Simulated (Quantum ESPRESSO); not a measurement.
# Cl K ELNES/XANES of TiCl3 (P-31m) from DFT, part 4 of 4

Aim: the near-edge shape at the Cl K edge of TiCl3 (P-31m), and what the core hole does to it.

Quantum ESPRESSO 7.5; X-ray absorption near-edge structure, plane-wave PAW PBEsol, one-electron final states by a Lanczos continued fraction.

So far. Step 8 (Spectrum with XCH, Cl atom 3): Main maxima below 24 eV (height): 1.6 eV (1.32), 7.1 eV (1.84), 17.6 eV (1.29) and 20.0 eV (1.36).  Step 8 (Spectrum with XCH, Cl atom 3): The total-energy difference is 2831.45 eV. One term is added: -17.92 eV, since the hole is spin-paired here and a spin-polarised one costs that much less in the free atom (computed apart). The photon energy is then 2813.53 eV.

### Step 12. Cell with XCH, Cl atom 3

Level of this step: plane-wave PAW DFT, PBEsol, scalar-relativistic, self-consistent field (Quantum ESPRESSO).

A test of how far the result depends on this setting.

Changed against the first core-hole run: cutoff (Ry) to 75 and density cutoff (Ry) to 600.

Input file scf.in:

```
&control
   calculation='scf', prefix='x', pseudo_dir='../pp', outdir='tmp', tprnfor=.true.
/
&system
   ibrav=0, nat=8, ntyp=3, nbnd=42
   ecutwfc=75, ecutrho=600
   occupations='smearing', smearing='mv', degauss=0.015
/
&electrons
   conv_thr=8.0e-08, electron_maxstep=120
   mixing_beta=0.5
/
ATOMIC_SPECIES
Ti 1.0 Ti.pbesol-spn-kjpaw.UPF
Cl0 1.0 Cl.pbesol-nl-kjpaw-1sch.UPF
Cl 1.0 Cl.pbesol-nl-kjpaw.UPF
CELL_PARAMETERS angstrom
  3.06923837 -5.31607679 0.00000000
  -3.06923837 -5.31607679 0.00000000
  0.00000000 0.00000000 -6.35003800
ATOMIC_POSITIONS crystal
Ti   0.66666667 0.66666667 0.00000000
Ti   0.33333333 0.33333333 0.00000000
Cl0  0.35695999 0.00000000 0.77807100
Cl   0.64304001 0.35695999 0.77807100
Cl   0.35695999 0.64304001 0.22192900
Cl   0.64304001 0.00000000 0.22192900
Cl   0.00000000 0.64304001 0.77807100
Cl   0.00000000 0.35695999 0.22192900
K_POINTS automatic
5 5 4 0 0 0
```

Started as:

```sh
$ OMP_NUM_THREADS=1 mpirun --oversubscribe --bind-to none -np 4 pw.x -nk 4 -in scf.in > scf.out
```

The program printed:

```text
     [... banner and references ...]
[banner, memory and clock lines left out]
using ibrav=0 with symmetry is DISCOURAGED, use correct ibrav instead

     G-vector sticks info

     bravais-lattice index     =            0
     lattice parameter (alat)  =      11.6000  a.u.
     unit-cell volume          =    1398.3787 (a.u.)^3
     number of atoms/cell      =            8
     number of atomic types    =            3
[...]
atom    1 type  1   force =     0.04721259   -0.00202537   -0.04913746
     atom    2 type  1   force =    -0.02185228   -0.04189999   -0.04913746
     atom    3 type  2   force =    -0.02062961    0.03573153    0.05911591
[...]
atom    7 type  3   force =    -0.00464097    0.00052778    0.00397993
     atom    8 type  3   force =     0.00116364    0.00237117    0.01238222

     Total force =     0.122190     Total SCF correction =     0.000168

     XML data file, charge density, pseudopotentials, collected wavefunctions
[key lines of the parts left out:]
!    total energy              =    -833.31359483 Ry
the Fermi energy is     5.2573 ev
convergence has been achieved in   9 iterations
```

Wall time 2.1 min (4 MPI ranks of Arm Neoverse V1, shared host); peak memory 0.61 GiB.

Energy with the hole: -118832.532 eV, cores included.

### Step 13. Spectrum with XCH, Cl atom 3

Changed against the first core-hole run: cutoff (Ry) to 75 and density cutoff (Ry) to 600.

Input file xspectra.in:

```
&input_xspectra
   calculation='xanes_dipole', edge='K'
   prefix='x', outdir='tmp', xiabs=2, xe0=5.2573
   xonly_plot=.false., x_save_file='xanes.sav'
   xniter=3000, xcheck_conv=20, xerror=0.005
   xcoordcrys=.false., xepsilon(1)=1, xepsilon(2)=0, xepsilon(3)=0
/
&plot
   xnepoint=413, xemin=-10, xemax=45, terminator=.true., cut_occ_states=.true.
   xgamma=0.4
/
&pseudos
   filecore='../Cl.wfc'
/
&cut_occ
   cut_desmooth=0.1, cut_stepl=0.05, cut_stepu=0.05, cut_ierror=1e-5
/
6 6 5 0 0 0
```

Started as:

```sh
$ OMP_NUM_THREADS=1 mpirun --oversubscribe --bind-to none -np 4 xspectra.x -nk 4 -in xspectra.in > xspectra.out
```

The program printed:

```text
     [... banner and references ...]
Reading input_file

     calculation: xanes_dipole

     xepsilon  [cartesian coordinates]:   1.000000   0.000000   0.000000

     xonly_plot: FALSE
        => complete calculation: Lanczos + spectrum plot

     filecore (core-wavefunction file): ../Cl.wfc

     main plot parameters:
        cut_occ_states: TRUE
        gamma_mode:  constant
        -> using xgamma [eV]:  0.40
        xemin [eV]: -10.00
        xemax [eV]:  45.00
        xnepoint:  413
        xe0 [eV]:   5.257300 (energy zero read in input file)

[...]
|-------------------------------------------------------------
 okvan= T
        |   Norm of the initial Lanczos vector: 0.18036575E-01
[...]
!   => CONVERGED at iter    480 with error=  0.00271779
        |-------------------------------------------------------------
     [... 39 further k-points ...]
        ! k-point #    42:  (-0.1667, -0.2887, -0.1933),  0.0111,   1
        |-------------------------------------------------------------
 okvan= T
        |   Norm of the initial Lanczos vector: 0.18036798E-01
[...]
|   Estimated error at iter    360:   0.01370116
        |   Estimated error at iter    380:   0.01932640
```

It took 16 min on 4 MPI ranks; peak memory 0.05 GiB.

The run was cut off at its time limit.

The time allowed ran out, so this step gives no result.

### Step 14. With and without the hole

Both curves are counted from their own zero, so only the shift of weight within the empty states shows.

```csv
E (eV),no hole,XCH
-2.0,0.07,0.05
-1.0,0.14,0.10
0.0,0.71,0.41
1.0,0.68,0.63
2.0,1.73,0.73
3.0,0.30,0.22
4.0,0.20,0.32
5.0,0.35,0.90
6.0,0.89,1.53
7.0,1.28,1.83
8.0,1.55,1.77
9.0,1.98,1.32
10.0,1.73,0.72
11.0,0.84,0.66
12.0,0.77,0.78
13.0,0.77,0.78
14.0,0.73,0.83
15.0,0.80,1.06
16.0,1.01,1.18
17.0,1.09,1.29
18.0,1.16,1.29
19.0,1.26,1.18
20.0,1.20,1.36
21.0,1.35,1.23
22.0,1.25,1.08
23.0,1.09,1.02
24.0,0.99,0.99
25.0,1.01,0.95
26.0,0.92,0.99
27.0,0.95,1.07
28.0,0.96,1.23
29.0,1.10,1.25
30.0,1.17,1.11
31.0,1.06,1.23
32.0,1.11,1.33
```

With each curve scaled to its own mean, the area from −2 to 6 eV with the hole is 4.3 against 4.4, and the centre of weight from −1 to 20 eV moves by +0.3 eV (first and strongest maxima below 20 eV: 0.4 eV (1.00), 1.9 eV (1.86), 9.4 eV (2.14) and 19.0 eV (1.26) without the hole, 1.6 eV (1.32), 7.1 eV (1.84) and 17.6 eV (1.29) with it); the shape changes all the same, by 34 % r.m.s.

### Step 15. Outcome

| Property | Result |
| --- | --- |
| absorber and edge | Cl K, atom 3 of the ground-state input (counted from 1) |
| surroundings | 2 Ti at 2.43 Å (bent, 94°, site symmetry m) |
| highest intensity below 16 eV | 7.1 eV above the zero, height 1.84 |
| photon energy of the zero, with the added terms | 2813.5 eV (raw 2831.4 eV; PBEsol puts this hole about 5 eV below PBE, itself good to a few eV) |

What this shows: The Cl K edge of atom 3, with 2 Ti at 2.43 Å (bent, 94°, site symmetry m), has its highest intensity of the first 16 eV at 7.1 eV above the zero, near 2821 eV in photon energy (PBEsol puts this hole about 5 eV below PBE, itself good to a few eV), 1.8 times the mean level of the first 20 eV (Lorentzian half width 0.4 eV). With each curve scaled to its own mean, the area from −2 to 6 eV with the hole is 4.3 against 4.4, and the centre of weight from −1 to 20 eV moves by +0.3 eV (first and strongest maxima below 20 eV: 0.4 eV (1.00), 1.9 eV (1.86), 9.4 eV (2.14) and 19.0 eV (1.26) without the hole, 1.6 eV (1.32), 7.1 eV (1.84) and 17.6 eV (1.29) with it); the shape changes all the same, by 34 % r.m.s. At the Cl K edge of atom 3 polarisation matters most near 8.0 eV, where the curves differ by 0.9 on this scale. 2 further runs of this session are left out of this account as redundant. The unit cell's mesh shows no gap over 0.35 eV. That is right for a metallic compound; for a small-gap or correlated insulator it would be the fault of the functional or of the assumed magnetic order, and the hole would be screened too well. The holes are only 6.1 Å apart, so the shape is probably not converged with cell size; no larger cell was run here. Lifetime broadening is put in by hand, and intensities beyond about 20 eV depend on it and on the partial waves. The structure is a computed Materials Project entry and may be a hypothetical form.

[Banner, clock and machine lines of the logs are left out without a mark of their own.]

[Logs are printed without paths, hosts, clocks, repeated set-up lines and the standing remarks that a program may print on its own settings, such as how far it seeks lower states.]

[Hosts, paths, dates, database ids (printed as entryN), source tags and the programs' standing remarks are cut or masked in the printed files.]

[Lists of maxima count a maximum above −3 eV only where it reaches 4 % of the highest in the window and stands out from its surroundings by 2 % of it (1.5 % where it reaches 55 %); shoulders and weaker maxima are passed over, and of the rest the first, up to two pre-edge ones and the few strongest are named.]
